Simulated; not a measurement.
**The vacancy V_Ga in GaN (P6_3mc) at charge 0**

Wanted: the geometry of V_Ga at charge 0 in GaN (P6_3mc), and the states that it brings. We take a cell of 72 host atoms with 1 Ga taken out.

Calculated with an electronic-structure code; plane-wave PAW DFT, r2SCAN and HSE06; relaxation and single points of a defect supercell.

## (1) The structure

The cell holds 71 atoms: 35 Ga and 36 N. Cell: a = 9.550 Å, b = 9.550 Å, c = 10.368 Å, α = 90.0°, β = 90.0°, γ = 120.0°. It derives from GaN (space group P6_3mc). Nearest the centre at fractional (0.444, 0.556, 0.500): N11 at 1.95 Å, N42 at 1.95 Å, N34 at 1.95 Å, N39 at 1.95 Å, Ga13 at 3.18 Å, Ga44 at 3.18 Å, Ga36 at 3.18 Å, Ga9 at 3.18 Å.

Coordinates:

```xyz
71
Lattice="9.5498 0.0000 0.0000 -4.7749 8.2704 0.0000 0.0000 0.0000 10.3677" Properties=species:S:1:pos:R:3 pbc="T T T"
Ga    1.5916    0.9189    2.5873
Ga    0.0000    1.8378    5.1792
N     1.5916    0.9189    4.5405
N     0.0000    1.8378    1.9486
Ga    1.5916    0.9189    7.7711
Ga    0.0000    1.8378   10.3630
N     1.5916    0.9189    9.7243
N     0.0000    1.8378    7.1324
Ga    0.0000    3.6757    2.5873
Ga   -1.5917    4.5947    5.1792
N     0.0000    3.6757    4.5405
N    -1.5917    4.5947    1.9486
Ga    0.0000    3.6757    7.7711
Ga   -1.5917    4.5947   10.3630
N     0.0000    3.6757    9.7243
N    -1.5917    4.5947    7.1324
Ga   -1.5917    6.4325    2.5873
Ga   -3.1833    7.3515    5.1792
N    -1.5917    6.4325    4.5405
N    -3.1833    7.3515    1.9486
Ga   -1.5917    6.4325    7.7711
Ga   -3.1833    7.3515   10.3630
N    -1.5917    6.4325    9.7243
N    -3.1833    7.3515    7.1324
Ga    4.7750    0.9189    2.5873
Ga    3.1832    1.8378    5.1792
N     4.7750    0.9189    4.5405
N     3.1832    1.8378    1.9486
Ga    4.7750    0.9189    7.7711
Ga    3.1832    1.8378   10.3630
N     4.7750    0.9189    9.7243
N     3.1832    1.8378    7.1324
Ga    3.1833    3.6757    2.5873
N     3.1833    3.6757    4.5405
N     1.5916    4.5947    1.9486
Ga    3.1833    3.6757    7.7711
Ga    1.5916    4.5947   10.3630
N     3.1833    3.6757    9.7243
N     1.5916    4.5947    7.1324
Ga    1.5917    6.4325    2.5873
Ga    0.0000    7.3515    5.1792
N     1.5917    6.4325    4.5405
N     0.0000    7.3515    1.9486
Ga    1.5917    6.4325    7.7711
Ga    0.0000    7.3515   10.3630
N     1.5917    6.4325    9.7243
N     0.0000    7.3515    7.1324
Ga    7.9582    0.9189    2.5873
Ga    6.3666    1.8378    5.1792
N     7.9582    0.9189    4.5405
N     6.3666    1.8378    1.9486
Ga    7.9582    0.9189    7.7711
Ga    6.3666    1.8378   10.3630
N     7.9582    0.9189    9.7243
N     6.3666    1.8378    7.1324
Ga    6.3666    3.6757    2.5873
Ga    4.7749    4.5947    5.1792
N     6.3666    3.6757    4.5405
N     4.7749    4.5947    1.9486
Ga    6.3666    3.6757    7.7711
Ga    4.7749    4.5947   10.3630
N     6.3666    3.6757    9.7243
N     4.7749    4.5947    7.1324
Ga    4.7749    6.4325    2.5873
Ga    3.1833    7.3515    5.1792
N     4.7749    6.4325    4.5405
N     3.1833    7.3515    1.9486
Ga    4.7749    6.4325    7.7711
Ga    3.1833    7.3515   10.3630
N     4.7749    6.4325    9.7243
N     3.1833    7.3515    7.1324
```

The host's dielectric constants go in as inputs: (5.83, 5.83, 6.02) for the electrons alone, (10.10, 10.10, 11.19) with the ions, computed on the host (DFPT, PBEsol).

The cell's shortest repeat is 9.5 Å.

Spin is on, and the cell's moment is fixed at 3 μB.

## (2) Relaxing the atoms, r2SCAN

Random displacements of about 0.05 Å break the site symmetry at the start, so that the relaxation can reach a distorted minimum if there is one. Forces are taken at one point at (¼, ¼, ¼). The moment is locked at 3 μB to get this spin state; other moments, where tried, are runs of their own.

Contents of q0_M3.relax/input.yaml:

```yaml
crystal:
  lattice:
    - [3.18327261, 0.0, 0.0]
    - [-1.5916363, 2.75679494, 0.0]
    - [0.0, 0.0, 5.18383173]
  atoms:
    - { symbol: Ga, position: [0.666667, 0.333333, 0.499106] }
    - { symbol: Ga, position: [0.333333, 0.666667, 0.999106] }
    - { symbol: "N", position: [0.666667, 0.333333, 0.875894] }
    - { symbol: "N", position: [0.333333, 0.666667, 0.375894] }
  supercell: [3, 3, 2]
  defects: [{ vacancy: 33 }]
basis:
  ecutwfc: 500
  xc_grid: 2
hamiltonian:
  xc: r2scan
  pseudopotentials: { kind: paw, paw: { folder: soft_1 } }
kpoints:
  mp_grid: { grid: [1, 1, 1], shift: [0.25, 0.25, 0.25] }
magnetization:
  spin_polarized: true
  initial_magnetization: 3
  spin_locking: { lock_magnetization: hard }
scf:
  occupations: { method: fixed }
  max_iter: 80
output:
  forces: true
  charged_corrections:
    epsilon: [5.83, 5.83, 6.02]
    static_epsilon: [10.1, 10.1, 11.19]
    defect_position: [0.444444, 0.555556, 0.499553]
relax:
  f_tol: 0.02
  max_steps: 60
  random_displacement: { amplitude: 0.05, seed: 3555 }
checkpoint:
  write: "../q0_M3.relax.run"
  compress: false
  write_wavefunctions: true
  write_every: 100000
```

On the command line:

```bash
dft run input.yaml --threads 32 --pin off --max-ram 84787MiB --backend cuda --events-out ev --progress --plain --runs-dir out --max-vram 78GiB
```

Numbers of over 12 decimals in the logs are rounded to 6 here.

The log of the run:

```text
[... repeated set-up lines and file paths are left out, and long positions are rounded to six places ...]
Warning: This run holds its total moment fixed (magnetization.spin_locking.lock_magnetization: hard) and mixes its density by anderson or broyden (scf.mixing.algorithm, typed or taken by auto). [...]
Engine: dft, aarch64-unknown-linux-gnu
Pseudopotentials: kind: paw
Pseudopotential: Ga, paw, valence charge 13, recommended cutoff 500 eV (meta_gga), soft_1/Ga.paw
Pseudopotential: N, paw, valence charge 5, recommended cutoff 500 eV (meta_gga), soft_1/N.paw
Functional definition: r2SCAN
  parameter k0 = 0.174
  parameter k1 = 0.065
  parameter a1 = 4.9479
  exchange = r2scan_x(k0 = k0, k1 = k1, a1 = a1)
  correlation = r2scan_c
[...]
Crystal: 71 atoms, lattice volume = 818.845 Å³
Basis set: ecut = 500 eV, 20899 PW (Γ), exchange–correlation on 144×144×160 points (8 copies of the dense FFT grid, shifted against one another)
Bands: 390, of which v1, the nominal top of the filled ones, is band 318 counted from 1 (317 counted from 0)
Symmetry: 1 space group operations
k-points: 1
Non-local potential: Ga, projectors of the file, l = 0: 2, l = 1: 2, l = 2: 3, l = 3: 1
Non-local potential: N, projectors of the file, l = 0: 2, l = 1: 2, l = 2: 1
PAW form: soft (Blöchl's): semilocal exchange-correlation on the pseudo side does not see the compensation charge
PAW frozen core: Ga, regenerated for the run's functional (the file was generated under x = pbe(κ = 0.804, μ = 0.219515), c = pbe(β = 0.066725))
PAW frozen core: N, regenerated for the run's functional (the file was generated under x = pbe(κ = 0.804, μ = 0.219515), c = pbe(β = 0.066725))
PAW one-centre angular grid: Ga, 590 points (default); XC on 160 Gauss nodes
PAW one-centre angular grid: N, 302 points (default); XC on 160 Gauss nodes
Initial density: superposition of atomic densities (chi_scale 0.1, normalization cell, long waves kept (reshape's long-wave potential 0.26 eV rms))
Starting moments: Σ|m| = 3 μB on 71 of 71 sites
Initial wavefunctions: pseudopotential atomic-orbital guess
[...]
Functional: x = r2scan, c = r2scan; τ floored in thin density (d = 2e-4 eV/Å³)
SCF iter   1: F=—  HF=-146566.543592 eV  |Δ(HF+E_count)|=         —  Δρ=6.20e-2 (↑5.53e-2 ↓6.20e-2)  dr2=8.59e1  dr2_τ=2.50e0  dr2_m=1.40e0  M=3.000 μB ∫|m|=3.194 μB  Hψ=2062
preconditioner: auto → Resta (q_TF=auto, 2.615 Å⁻¹)  ε∞=4.4  [insulator: Δε(μ)=0.735 eV  Ē_g=17.694 eV  n_scr=236 (ndim 8)  ℏωp=32.7 eV  f_vac=0.001  ε∞_Penn≈4.4]
spin=Collinear: Resta preconditioning applied to the charge; magnetization (m = ρ↑ − ρ↓) channel mixes plain (no charge-response kernel on spin).
SCF iter   2: F=—  HF=-146553.778340 eV  |Δ(HF+E_count)|=    1.28e1  Δρ=3.71e-2 (↑3.71e-2 ↓3.61e-2)  dr2=3.13e1  dr2_τ=1.26e-1  dr2_m=1.78e-2  M=3.000 μB ∫|m|=3.519 μB  Hψ=1488  κ⁻¹=1.0e0(r=1)
[...]
SCF iter  14: F=-146551.488370 eV  HF=-146551.488366 eV  |Δ(HF+E_count)|=   2.07e-5  Δρ=1.78e-5 (↑1.54e-5 ↓1.78e-5)  dr2=4.86e-6  dr2_τ=5.13e-8  dr2_m=1.52e-7  M=3.000 μB ∫|m|=3.463 μB  Hψ=2059
SCF 1 converged in 14 iterations: F = -146551.488370 eV  dr2 = 4.86e-6
  greatest PAW one-centre occupation: 0.995 electrons in one spin orbital (limit 2), on the Ga atom at site 56 (counted from 0), in its partial waves of l = 2
relax step   1: F+E_penalty+E_count = -146551.48837026 eV  Δ(F+E_penalty+E_count) = +0.000e0 eV  max|allowed force component| = 1.965e0 eV/Å  Δτ_max = 0.0000 Å  (14 SCF iters, dr2 threshold 1.00e-5 eV, accepted)
[... the SCF cycles and remarks between the steps are left out from here to the last step ...]
relax step   2: F+E_penalty+E_count = -146553.23037233 eV  Δ(F+E_penalty+E_count) = -1.742e0 eV  max|allowed force component| = 8.697e-1 eV/Å  Δτ_max = 0.1708 Å  (10 SCF iters, dr2 threshold 1.00e-4 eV, accepted)
relax step   3: F+E_penalty+E_count = -146553.74250145 eV  Δ(F+E_penalty+E_count) = -5.121e-1 eV  max|allowed force component| = 1.618e-1 eV/Å  Δτ_max = 0.0929 Å  (10 SCF iters, dr2 threshold 4.73e-5 eV, accepted)
relax step   4: F+E_penalty+E_count = -146553.74366228 eV  Δ(F+E_penalty+E_count) = -1.161e-3 eV  max|allowed force component| = 1.285e-1 eV/Å  Δτ_max = 0.0269 Å  (11 SCF iters, dr2 threshold 1.64e-6 eV, accepted)
relax step   5: F+E_penalty+E_count = -146553.75260134 eV  Δ(F+E_penalty+E_count) = -8.939e-3 eV  max|allowed force component| = 3.312e-2 eV/Å  Δτ_max = 0.0125 Å  (10 SCF iters, dr2 threshold 1.03e-6 eV, accepted)
[...]
SCF iter  10: F=-146553.752874 eV  HF=-146553.752874 eV  |Δ(HF+E_count)|=   2.81e-8  Δρ=1.17e-6 (↑7.42e-7 ↓1.17e-6)  dr2=2.36e-8  dr2_τ=3.81e-10  dr2_m=1.74e-9  M=3.000 μB ∫|m|=3.498 μB  Hψ=1991
SCF 6 converged in 10 iterations: F = -146553.752874 eV  dr2 = 2.36e-8
relax step   6: F+E_penalty+E_count = -146553.75287392 eV  Δ(F+E_penalty+E_count) = -2.726e-4 eV  max|allowed force component| = 1.791e-2 eV/Å  Δτ_max = 0.0033 Å  (10 SCF iters, accepted)
[...]
NSCF: frozen V_eff on 1 k-points
the band table was solved once a step of the walk had ended and its energy, with any forces and stress, was formed, with the checks that follow a solve (3784 applications of the Hamiltonian). They found nothing against the state; [...]
[...]
iter 1 solved again at ethr=3.79e-12 eV; its pass at ethr=3.10e-3 eV (dr2=2.41e-8 eV) is discarded
SCF iter   1: F=—  HF=-146553.752874 eV  |Δ(HF+E_count)|=         —  Δρ=1.17e-6 (↑7.42e-7 ↓1.17e-6)  dr2=2.36e-8  dr2_τ=3.81e-10  dr2_m=1.74e-9  M=3.000 μB ∫|m|=3.498 μB  Hψ=2803
[...]
SCF iter   2: F=-146553.752874 eV  HF=-146553.752874 eV  |Δ(HF+E_count)|=   7.39e-9  Δρ=7.52e-7 (↑4.97e-7 ↓7.52e-7)  dr2=1.58e-8  dr2_τ=8.44e-11  dr2_m=3.25e-10  M=3.000 μB ∫|m|=3.498 μB  Hψ=1706
SCF 7 converged in 2 iterations: F = -146553.752874 eV  dr2 = 1.58e-8
[...]
NSCF: frozen V_eff on 1 k-points
the band table was solved once a step of the walk had ended and its energy, with any forces and stress, was formed, with the checks that follow a solve (2875 applications of the Hamiltonian). They found nothing against the state; [...]
SCF converged after 2 iterations
Stability not checked: this state was not tested for a lower state beside it, because the mixer in use, unlike msr1, does not test its closes by its own steps (another_mixer; see scf.mixing.algorithm and scf.lower_state_search)
Magnetization: 3.0000 μB (319.0000 up, 316.0000 down)
Absolute magnetization: 3.5027 μB (∫|ρ↑−ρ↓|, with the PAW one-centre terms)
Spin contamination: 0.0336 ħ² per cell (⟨S²⟩ above its minimum at these occupations)
Per-site moments (μB) at R_I (Å): [(5.089259937322137e-5, 0.801131), (0.0013293, 0.790919), (0.000490209, 0.796827), [... 6 left out ...]
Free energy (F): -146553.752874 eV
Harris-Foulkes:  -146553.752874 eV  (|F-HF|=3.20e-10)
Internal energy: -146553.752874 eV  (E = F + TS)
E sigma→0 (E₀):  -146553.752874 eV
Fermi energy:    9.158753 (↑ 8.809058, ↓ 9.158753) eV
--- Per-component energies (eV) ---
  E_band       = -725.596257
  E_kinetic    = 8536.514448
  E_local      = -51725.915209  (includes V_loc(G=0)·N_el)
  E_nonlocal   = -1817.823722
  E_hartree    = 32416.822231
  E_xc         = -4110.546426
  E_vxc        = -4979.271997  (∫ρ·V_xc dr)
  E_paw        = -75079.009116  (= ΣΔE_a)
  E_vpaw       = -15844.784270  (= ΣTr[D̂ρ^β])
  E_aug_tail   = 0.000819  (compensation charges beyond the density's cutoff)
  E_vtau       = 272.040163  (kinetic-family band-sum trace: ∫τ·v_τ [+ j·A + Jᵃ·Aᵃ] dr)
  E_ewald      = -54749.874280
  E_core_change = -23.921620  (= ΣΔE_core)
  E_smearing   = -0.000000  (= −TS)
  E_closure    = -0.000000  (closes the sum)
  Σ components = -146553.752874   (vs F -146553.752874, Δ=0.00e0)
--- Forces (eV/Å), atoms counted from 1 ---
  atom   1  Ga    -0.00043186     0.00114747     0.00126509
  atom   2  Ga     0.00277935     0.00116943    -0.00166358
  [... 4 atoms left out ...]
  [... 65 more lines of this table ...]
  max |Σ_I F_I| component: 8.51e-3 eV/Å
--- Band table (eV) ---
  k-point 0 ↑: bands = ["-7.4925", "-7.2996", "-7.2638", "-7.2019", "-7.0656", "-7.0163", "-6.8967", "-6.8813", "-6.8537", "-6.8116", [... rest cut ...]
  k-point 0 ↓: bands = ["-7.4373", "-7.2434", "-7.2011", "-7.1384", "-6.9970", "-6.9577", "-6.8468", "-6.8344", "-6.8068", "-6.7498", [... rest cut ...]
--- Relaxed structure (6 steps of the walk, 6 accepted, 0 SCFs on fresh bases) ---
  F+E_penalty+E_count = -146553.75287392 eV   max|allowed force component| = 1.791e-2 eV/Å
  atoms:
    - { symbol: Ga, position: [0.222885, 0.111329, 0.249442] }
    - { symbol: Ga, position: [0.111198, 0.219730, 0.500796] }
    [... 4 atoms left out ...]
  [... 65 more lines of this table ...]
```

It took 10 s on 1 × NVIDIA GB200 with 32 threads of Arm Neoverse V2, shared host; peak memory 2.3 GiB.

The steps of the relaxation:

| step | energy less that of the first step (eV) | largest force component (eV/Å) |
| --- | --- | --- |
| 1 | 0.0000 | 1.9651 |
| 2 | -1.7420 | 0.8697 |
| 3 | -2.2541 | 0.1618 |
| 4 | -2.2553 | 0.1285 |
| 5 | -2.2642 | 0.0331 |
| 6 | -2.2645 | 0.0179 |

The atoms that moved most (Å, from the sites as typed, ahead of the random displacement, the mean shift of all atoms taken out):

| atom | dx | dy | dz | length |
| --- | --- | --- | --- | --- |
| N11 | -0.173 | -0.093 | -0.069 | 0.209 |
| N42 | -0.006 | 0.194 | -0.069 | 0.206 |
| N39 | 0.005 | -0.004 | 0.185 | 0.185 |
| N34 | 0.098 | -0.057 | -0.035 | 0.119 |
| Ga10 | -0.014 | 0.030 | 0.021 | 0.039 |
| Ga41 | -0.030 | -0.004 | 0.020 | 0.037 |
| Ga36 | 0.026 | -0.015 | -0.017 | 0.034 |
| Ga9 | 0.017 | 0.005 | -0.027 | 0.033 |

The largest force component ends at 0.0179 eV/Å, within the tolerance of 0.02 eV/Å. The energy fell by 2.26 eV, counted from the randomly displaced start.

The atoms nearest to the centre after the run:

| atom | distance (Å) |
| --- | --- |
| N34 | 2.062 |
| N39 | 2.139 |
| N42 | 2.153 |
| N11 | 2.154 |
| Ga26 | 3.158 |
| Ga57 | 3.158 |
| Ga33 | 3.160 |
| Ga13 | 3.176 |
| Ga44 | 3.179 |
| Ga36 | 3.181 |
| Ga9 | 3.189 |
| Ga40 | 3.191 |
| Ga65 | 3.194 |
| Ga2 | 3.195 |
| Ga41 | 3.198 |
| Ga10 | 3.199 |

## (3) Single point

Defect states can disperse in a cell of this size, so the energy is taken again at a 2×2×2 shifted mesh, on the relaxed structure. This run also reports how far each state near the gap is spread, and the spin density at the nuclei.

The sampling is now a 2×2×2 shifted mesh.

Contents of q0_M3.semi/input.yaml:

```yaml
crystal:
  checkpoint: "../q0_M3.relax.run"
  host: checkpoint
basis:
  ecutwfc: 500
  xc_grid: 2
hamiltonian:
  xc: r2scan
  pseudopotentials: { kind: paw, paw: { folder: soft_1 } }
kpoints:
  mp_grid: { grid: [2, 2, 2], shift: [0.5, 0.5, 0.5] }
magnetization:
  spin_polarized: true
  initial_magnetization: 3
  spin_locking: { lock_magnetization: hard }
scf:
  occupations: { method: fermi_dirac, width: 0.01 }
  max_iter: 80
output:
  forces: true
  charged_corrections:
    epsilon: [5.83, 5.83, 6.02]
    static_epsilon: [10.1, 10.1, 11.19]
    defect_position: [0.444444, 0.555556, 0.499553]
  eigenvalues: true
  eigenstates: { localisation: true }
  efg: {}
checkpoint:
  read: "../q0_M3.relax.run"
  write: "../q0_M3.semi.run"
  compress: false
  write_wavefunctions: false
  write_every: 100000
```

The log of the run:

```text
[...]
crystal.checkpoint: the structure is that of <dir>, a `relax` run, at its step 6: its result, under r2scan at a charge of 0 e; 71 atoms read, 0 with a starting moment; crystal.structure_sha256 for this input is
[...]
device memory: the entry about to start is reckoned to put 24.9 GiB on a device that reports 164.7 GiB free (of which the cap on the GPU budget leaves the run 78.0 GiB)
GPU FFT provider: cuFFT
GPU libraries: cuBLAS 13.8.1, cuFFT 12.4.0, cuSOLVER 12.3.2
GPU matrix products: emulated (plane waves: as basis.precision tells), large ones in fixed point in workspaces of 1.00 GiB
Crystal: 71 atoms, lattice volume = 818.845 Å³
Basis set: ecut = 500 eV, 20899 PW (Γ), exchange–correlation on 144×144×160 points (8 copies of the dense FFT grid, shifted against one another)
Bands: 390, of which v1, the nominal top of the filled ones, is band 318 counted from 1 (317 counted from 0)
Symmetry: 1 space group operations
[...]
k-points: 4 of 8 (time reversal used)
[...]
Stability of the state it starts from, as read at its close in the collinear treatment: not read, because the mixer in use, unlike msr1, does not test its closes by its own steps (another_mixer); its run was given moments
Starting moments: Σ|m| = 3 μB on 71 of 71 sites; this step starts from the density that it was given
[...]
GPU buffer pool allocated for 414720 grid points (all kernels)
GPU transforms: local potential: pruned to the plane-wave sphere, on 72×72×75; band sums: pruned to the plane-wave sphere, on 72×72×80
[...]
SCF iter  13: F=-146552.358623 eV  HF=-146552.358623 eV  |Δ(HF+E_count)|=   3.13e-8  Δρ=1.52e-6 (↑1.28e-6 ↓1.52e-6)  dr2=4.41e-8  dr2_τ=3.20e-10  dr2_m=9.58e-10  M=3.000 μB ∫|m|=3.506 μB  Hψ=8025
SCF 1 converged in 13 iterations: F = -146552.358623 eV  dr2 = 4.41e-8
[...]
this state was not tested for a lower state beside it, because the mixer in use, unlike msr1, does not test its closes by its own steps (another_mixer; see scf.mixing.algorithm and scf.lower_state_search)
SCF converged after 13 iterations
Magnetization: 3.0000 μB (319.0000 up, 316.0000 down)
Absolute magnetization: 3.5106 μB (∫|ρ↑−ρ↓|, with the PAW one-centre terms)
[...]
Per-site moments (μB) at R_I (Å): [(6.636468881607389e-5, 0.801131), (0.00119369, 0.790919), (-0.000727822, 0.796827), [... 6 left out ...]
Free energy (F): -146552.358623 eV
[...]
Internal energy: -146552.358623 eV  (E = F + TS)
E sigma→0 (E₀):  -146552.358623 eV
Fermi energy:    9.515571 (↑ 10.697400, ↓ 9.515571) eV
[...]
--- Forces (eV/Å), atoms counted from 1 ---
  atom   1  Ga    -0.03311454     0.00225995    -0.00452245
  atom   2  Ga     0.04425428     0.14258477    -0.02187119
  [... 4 atoms left out ...]
  [... 65 more lines of this table ...]
  max |Σ_I F_I| component: 8.38e-3 eV/Å
--- PAW observables at the nuclei: V_zz in 10²¹ V/m², potentials from the cell's mean, atoms counted from 1 ---
  [...]
--- Band table (eV; the first three rows and the last of 8) ---
[...]
```

Wall time 9.3 s (1 × NVIDIA GB200 with 32 threads); peak memory 2.3 GiB; 2.1 min of CPU time.

Under r2SCAN at a 2×2×2 shifted mesh the largest force component on this structure is 0.14 eV/Å, so it isn't at rest in these settings.

From eigenstates.tsv, first k-point; energies on the run's zero. The participation number counts the atoms that a state is spread over, of 71; bands count from 0.

| spin | band | energy (eV) | occupation | participation | largest share on | share |
| --- | --- | --- | --- | --- | --- | --- |
| down | 310 | 8.494 | 1.00 | 42.3 | N38 | 0.05 |
| down | 311 | 8.531 | 1.00 | 42.8 | N34 | 0.05 |
| down | 312 | 8.564 | 1.00 | 44.0 | N59 | 0.04 |
| down | 313 | 8.734 | 1.00 | 46.1 | N7 | 0.03 |
| down | 314 | 8.795 | 1.00 | 46.6 | N67 | 0.03 |
| down | 315 | 9.178 | 1.00 | 7.9 | N34 | 0.28 |
| down | 316 | 9.853 | 0.00 | 7.2 | N11 | 0.22 |
| down | 317 | 10.205 | 0.00 | 5.9 | N39 | 0.34 |
| down | 318 | 10.312 | 0.00 | 6.1 | N11 | 0.26 |
| down | 319 | 13.101 | 0.00 | 67.6 | N24 | 0.02 |
| down | 320 | 13.847 | 0.00 | 59.5 | N62 | 0.03 |
| up | 313 | 8.459 | 1.00 | 41.0 | N50 | 0.05 |
| up | 314 | 8.495 | 1.00 | 42.9 | N12 | 0.04 |
| up | 315 | 8.534 | 1.00 | 42.3 | N28 | 0.04 |
| up | 316 | 8.589 | 1.00 | 30.4 | N34 | 0.12 |
| up | 317 | 8.757 | 1.00 | 47.4 | N59 | 0.03 |
| up | 318 | 8.816 | 1.00 | 41.5 | N34 | 0.06 |
| up | 319 | 13.034 | 0.00 | 68.0 | N24 | 0.02 |
| up | 320 | 13.806 | 0.00 | 59.6 | N62 | 0.03 |
| up | 321 | 13.856 | 0.00 | 57.8 | N35 | 0.04 |
| up | 322 | 14.138 | 0.00 | 61.9 | Ga52 | 0.03 |
| up | 323 | 14.174 | 0.00 | 60.8 | Ga22 | 0.03 |

Under r2SCAN at the first k-point of a 2×2×2 shifted mesh, the highest filled state is spin down, spread over 8 of 71 atoms, and the lowest empty one, 0.68 eV above it, is spin down, spread over 7 of 71 atoms.

The largest moments in the atoms' spheres: N11 0.54, N42 0.53, N39 0.53, N34 0.39, N27 0.07, N58 0.07 μB.

Isotropic hyperfine couplings from the contact spin densities (Fermi contact term with core polarisation, no dipolar part), the largest:

| atom | isotope | distance from the centre (Å) | contact spin density (e/Å³) | A (MHz) |
| --- | --- | --- | --- | --- |
| Ga10 | 69Ga | 3.20 | -0.718 | -38.2 |
| Ga41 | 69Ga | 3.20 | -0.717 | -38.1 |
| Ga2 | 69Ga | 3.19 | -0.667 | -35.5 |
| Ga65 | 69Ga | 3.19 | -0.664 | -35.3 |
| Ga9 | 69Ga | 3.19 | -0.636 | -33.8 |
| Ga40 | 69Ga | 3.19 | -0.634 | -33.7 |
| Ga13 | 69Ga | 3.18 | -0.620 | -33.0 |
| Ga44 | 69Ga | 3.18 | -0.617 | -32.8 |
| Ga36 | 69Ga | 3.18 | -0.607 | -32.3 |
| Ga26 | 69Ga | 3.16 | -0.597 | -31.7 |

(Part 1 of 2 ends here.)

[Logs are printed without paths, hosts, clocks, repeated set-up lines and the standing remarks that a program may print on its own settings, such as how far it seeks lower states.]

[Hosts, paths, dates, database ids (printed as entryN), source tags and the programs' standing remarks are cut or masked in the printed files.]

[A defect's name tells the site on which it was built; relaxed atoms can leave that site.]

[For some hosts the program warned that the k-mesh of the response run may be too coarse for force constants and the static dielectric constant; such warnings are not shown here.]
